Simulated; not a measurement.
# Collinear magnetic orders of Tl2NiF4, part 2 of 2

Aim: find out whether Tl2NiF4 carries moments, and which collinear order costs least.

Plane-wave spin-polarised DFT; first run at PBEsol with U = 6 eV on Ni d; each input names its own settings.

So far, largest site moment (μB): step 2 (start 1: ferro +) 1.74; step 3 (order 2, typed as antiferro q=(0,0,1/2) +−) 1.72.

## (4) Start 3: antiferro q=(0,1/2,0) +−

Level of this step: PBEsol with U = 6 eV on Ni d; plane-wave spin-polarised DFT, collinear, default PAW files, self-consistent single point.

The density is converged from the given moments; the state reached depends on that start.

To compare like with like, the orbital state of the lowest run so far is carried over.

This order needs a doubled cell of 14 atoms.

This run holds the same structure in another cell (b 7.511 → 15.022 Å, c 15.022 → 7.511 Å).

Input file input.yaml:

```yaml
crystal:
  lattice:
    - [-2.02587001, 2.02587001, 6.94334045]
    - [4.05174002, -4.05174002, 13.8866809]
    - [2.02587001, 2.02587001, -6.94334045]
  atoms:
    - { symbol: Tl, position: [0.35042292, 0.17521146, 0.0] }
    - { symbol: Tl, position: [0.35042292, 0.67521146, 0.0] }
    - { symbol: Tl, position: [0.64957708, 0.32478854, 0.0] }
    - { symbol: Tl, position: [0.64957708, 0.82478854, 0.0] }
    - { symbol: Ni, position: [0.0, 0.0, 0.0], spin: 2.0 }
    - { symbol: Ni, position: [0.0, 0.5, 0.0], spin: -2.0 }
    - { symbol: F, position: [0.14268283, 0.071341415, 0.0] }
    - { symbol: F, position: [0.14268283, 0.571341415, 0.0] }
    - { symbol: F, position: [0.85731717, 0.428658585, 0.0] }
    - { symbol: F, position: [0.85731717, 0.928658585, 0.0] }
    - { symbol: F, position: [0.5, 0.0, 0.5] }
    - { symbol: F, position: [0.5, 0.5, 0.5] }
    - { symbol: F, position: [0.0, 0.25, 0.5] }
    - { symbol: F, position: [0.0, 0.75, 0.5] }
magnetization:
  spin_polarized: true
kpoints:
  mp_grid: { grid: [8, 4, 8] }
hamiltonian:
  xc: pbesol
  hubbard:
    occupation_matrices:
      a2_more:
        matrix:
          - [0.996, 0.0, 0.0, 0.0, 0.0]
          - [0.0, 0.998, 0.0, 0.0, 0.0]
          - [0.0, 0.0, 0.998, 0.0, 0.0]
          - [0.0, 0.0, 0.0, 0.996, 0.0]
          - [0.0, 0.0, 0.0, 0.0, 0.998]
      a2_less:
        matrix:
          - [0.1336, 0.0, 0.0, 0.0, 0.0]
          - [0.0, 0.9979, 0.0, 0.0, 0.0]
          - [0.0, 0.0, 0.9979, 0.0, 0.0]
          - [0.0, 0.0, 0.0, 0.1085, 0.0]
          - [0.0, 0.0, 0.0, 0.0, 0.998]
    sites:
      - { site: 4, l: d, u_eff: 6.0, starting_ns: [{ spin: up, occupation_matrix: a2_more }, { spin: down, occupation_matrix: a2_less }] }
      - { site: 5, l: d, u_eff: 6.0, starting_ns: [{ spin: up, occupation_matrix: a2_less }, { spin: down, occupation_matrix: a2_more }] }
    projectors: ortho-atomic
scf:
  occupations: { method: fermi_dirac, width: 0.1 }
  lower_state_search: "off"
checkpoint:
  write: ground.run
  compress: false
  write_wavefunctions: false
  write_every: 100000
```

Launch:

```
$ dft run input.yaml --threads 4 --pin off --max-ram 8192MiB --backend cpu --events-out ev --progress --plain --runs-dir out
```

Numbers of over 12 decimals in the logs are rounded to 6 here.

The program printed:

```text
[...]
Crystal: 14 atoms, lattice volume = 227.972 Å³
Basis set: ecut = 420 eV, 4481 PW (Γ), FFT grids on a1+a3, a2+2a3, a3
Bands: 89, of which v1, the nominal top of the filled ones, is band 72 counted from 1 (71 counted from 0)
Symmetry: 4 space group operations
[...]
k-points: 78 of 256
[...]
Starting moments: Σ|m| = 4 μB on 2 of 14 sites
[...]
Free energy (F): -63195.613676 eV
[...]
Internal energy: -63195.613676 eV  (E = F + TS)
E sigma→0 (E₀):  -63195.613676 eV
Entropy (-TS):   -0.000000 eV (-0.000 meV/atom)
Fermi energy:    7.452716 eV
[...]
--- Specified on-site occupations, and those of the state reported ---
  electrons in the specified blocks: 16.4438 specified, 16.4360 found
[...]
Occupation matrices written to <dir>
[key lines of the parts left out:]
SCF converged after 13 iterations
Magnetization: 0.0000 μB (72.0000 up, 72.0000 down)
```

Wall time 24 s (4 threads of Intel Xeon Platinum 8488C (Sapphire Rapids), shared host); peak memory 2.6 GiB.

Site moment by atom:

```
atom  site moment (μB)
 Tl1              0.00
 Tl2              0.00
 Tl3              0.00
 Tl4              0.00
 Ni5              1.73
 Ni6             -1.73
  F7              0.03
  F8             -0.03
  F9             -0.03
 F10              0.03
 F11              0.05
 F12             -0.05
 F13              0.00
 F14              0.00
```

The run ends antiferromagnetic, with moments up to 1.73 μB, 3.34 meV an atom below the first run in free energy.

## (5) Order 4, typed as ferro +

The density is converged from the given moments; the state reached depends on that start.

An open shell under U can end in several orbital states, so this order is run again from the occupation matrices of the lowest run so far.

Input file input.yaml:

```yaml
crystal:
  lattice:
    - [-2.02587001, 2.02587001, 6.94334045]
    - [2.02587001, -2.02587001, 6.94334045]
    - [2.02587001, 2.02587001, -6.94334045]
  atoms:
    - { symbol: Tl, position: [0.35042292, 0.35042292, 0.0] }
    - { symbol: Tl, position: [0.64957708, 0.64957708, 0.0] }
    - { symbol: Ni, position: [0.0, 0.0, 0.0], spin: 2.0 }
    - { symbol: F, position: [0.14268283, 0.14268283, 0.0] }
    - { symbol: F, position: [0.85731717, 0.85731717, 0.0] }
    - { symbol: F, position: [0.5, 0.0, 0.5] }
    - { symbol: F, position: [0.0, 0.5, 0.5] }
magnetization:
  spin_polarized: true
kpoints:
  mp_grid: { grid: [8, 8, 8] }
hamiltonian:
  xc: pbesol
  hubbard:
    occupation_matrices:
      a2_more:
        matrix:
          - [0.996, 0.0, 0.0, 0.0, 0.0]
          - [0.0, 0.998, 0.0, 0.0, 0.0]
          - [0.0, 0.0, 0.998, 0.0, 0.0]
          - [0.0, 0.0, 0.0, 0.996, 0.0]
          - [0.0, 0.0, 0.0, 0.0, 0.998]
      a2_less:
        matrix:
          - [0.1336, 0.0, 0.0, 0.0, 0.0]
          - [0.0, 0.9979, 0.0, 0.0, 0.0]
          - [0.0, 0.0, 0.9979, 0.0, 0.0]
          - [0.0, 0.0, 0.0, 0.1085, 0.0]
          - [0.0, 0.0, 0.0, 0.0, 0.998]
    sites:
      - { site: 2, l: d, u_eff: 6.0, starting_ns: [{ spin: up, occupation_matrix: a2_more }, { spin: down, occupation_matrix: a2_less }] }
    projectors: ortho-atomic
scf:
  occupations: { method: fermi_dirac, width: 0.1 }
  lower_state_search: "off"
checkpoint:
  write: ground.run
  compress: false
  write_wavefunctions: false
  write_every: 100000
```

The program printed:

```text
[...]
Crystal: 7 atoms, lattice volume = 113.986 Å³
Basis set: ecut = 420 eV, 2251 PW (Γ), FFT grids on a1+a3, a2+a3, a3
Bands: 45, of which v1, the nominal top of the filled ones, is band 36 counted from 1 (35 counted from 0)
Symmetry: 16 space group operations
[...]
k-points: 59 of 512
[...]
Starting moments: Σ|m| = 2 μB on 1 of 7 sites
[...]
Free energy (F): -31597.783469 eV
[...]
Internal energy: -31597.783469 eV  (E = F + TS)
E sigma→0 (E₀):  -31597.783469 eV
Entropy (-TS):   -0.000000 eV (-0.000 meV/atom)
Fermi energy:    7.441270 eV
[...]
--- Specified on-site occupations, and those of the state reported ---
  electrons in the specified blocks: 8.2219 specified, 8.2105 found
[...]
Occupation matrices written to <dir>
[key lines of the parts left out:]
SCF converged after 13 iterations
Magnetization: 2.0000 μB (37.0000 up, 35.0000 down)
```

Run time: 7.3 s. Hardware: 4 threads; peak memory 0.92 GiB; 28 s of CPU time.

The run ends ferromagnetic, with moments up to 1.74 μB.

It ends on the same state as the earlier run of this order.

## (6) The states side by side

Lowest of the starts tried; no proof of the ground state. Ranking, by row:

```
             typed order        final state  order kept  energy over the lowest (meV an atom)  energy (meV a magnetic atom)  largest moment (μB)  net moment (μB a cell)  atoms
antiferro q=(0,0,1/2) +-  antiferromagnetic         yes                                     0                             0                1.719                       0     14
antiferro q=(0,1/2,0) +-  antiferromagnetic         yes                                 3.133                         21.93                1.729                       0     14
                 ferro +      ferromagnetic         yes                                 6.471                          45.3                1.741                       2      7
```

## (7) Check by the couplings

Couplings from a run on the lowest state (constrained moments), the nearest shells, then any above a tenth of the largest J:

```
 pair  distance (Å)  mean J (meV)  range within the shell (meV)
Ni–Ni          4.05         -5.54                             0
Ni–Ni          5.73        -0.117                             0
Ni–Ni          7.51       -1.5e-5                             0
Ni–Ni          8.10        0.0641                             0
Ni–Ni          9.06        9.1e-4                             0
Ni–Ni          9.45       -3.2e-4                             0
```

With E = −Σ J e·e over ordered pairs, summed pair by pair out to 11.05 Å, the orders cost (meV a magnetic atom):

```
             typed order  self-consistent  from the couplings
antiferro q=(0,0,1/2) +-              0.0                 0.0
antiferro q=(0,1/2,0) +-             21.9                21.2
                 ferro +             45.3                44.3
```

## (8) What came out

| Item | Value |
| --- | --- |
| lowest state found | antiferromagnetic (typed antiferro q=(0,0,1/2) +−) |
| largest site moment in that state | 1.72 μB |
| net moment a cell in that state | 0 μB |
| next state | antiferromagnetic, 21.9 meV a magnetic atom higher |

**Reading.** Of the runs that finished, the antiferromagnetic state from the start «antiferro q=(0,0,1/2) +−» lies lowest, with moments up to 1.72 μB, 22 meV a magnetic atom below the next, another antiferromagnetic state. The moments on Ni change by no more than 2 % between the orders, so they keep their size. The couplings rank the orders as the self-consistent runs do; the largest miss is 0.984 meV, on an order at 45.3 meV.

To bear in mind: Only 3 distinct collinear end states were compared; further patterns, canted and longer-period orders are not in the ranking. The cell is a computed entry of a database, at its computed volume; whether it is the phase that this substance takes at low temperature was not checked, so the results belong to this structure alone. The program's own search for lower states was off in the run that this rests on.

[Logs and program files are shortened in this print: banners, set-up blocks, solver, clock and traceback lines can be left out without a mark of their own.]

[Logs are printed without paths, hosts, clocks, repeated set-up lines and the standing remarks that a program may print on its own settings, such as how far it seeks lower states.]

[Hosts, paths, dates, database ids (printed as entryN), source tags and the programs' standing remarks are cut or masked in the printed files.]

[Where a cell is said to come from a database of computed structures, the database is the Materials Project.]
